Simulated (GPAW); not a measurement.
Planning a run of GPAW 26.7.0 on FeAs2 (Lollingite). The input:

```python
import json
import numpy as np
from gpaw.mpi import world
from gpaw.response.g0w0 import G0W0

gw = G0W0('full.gpw',
    filename='gw',
    kpts=[0, 1, 4, 11],
    bands=(16, 20),
    ecut=80,
    nbands=148,
    integrate_gamma='WS',
    mpa={'npoles': 4, 'wrange': [0, 40], 'varpi': 20.0, 'eta0': 0.01, 'eta_rest': 1.0, 'alpha': 1})
gw.calculate()
res = {mode: {k: v for k, v in r.items() if k != 'sigma_eskwn'}
       for mode, r in gw.all_results.items()}

if world.rank == 0:
    with open('result.json', 'w') as f:
        json.dump(res, f, default=lambda x: x.tolist())
```

```sh
mpirun -n 4 gpaw python run.py
```

The stored states that it reads are on a 2×2×4 mesh. The structure is orthorhombic, space group Pnnm (No. 58). Conventional cell: a = 5.301 Å, b = 5.986 Å, c = 2.882 Å, α = 90.00°, β = 90.00°, γ = 90.00°. Fe has 6 As at 2.36 to 2.39 Å nearest. Nearest to As lie 3 Fe at 2.36 to 2.39 Å and 1 As at 2.49 Å. Farther neighbours are not listed.

Q: Estimate wall time and host memory on 4 MPI ranks of Arm Neoverse V2, shared host.

It took 59 s; on shared hardware allow 30 s to 2 min. Peak host memory was 1.3 GiB.

The screening grows as filled bands × empty bands × pairs of k points, times the square of the screening basis for the matrix.

[Paths, hosts, dates, memory and timing lines, banners, echoed tables and standing remarks are left out of the program output.]

[Logs are printed without paths, hosts, clocks, repeated set-up lines and the standing remarks that a program may print on its own settings, such as how far it seeks lower states.]

[Runs of the session that timed out or met a known fault of the program may be left out.]

[Hosts, paths, dates, database ids (printed as entryN), source tags and the programs' standing remarks are cut or masked in the printed files.]
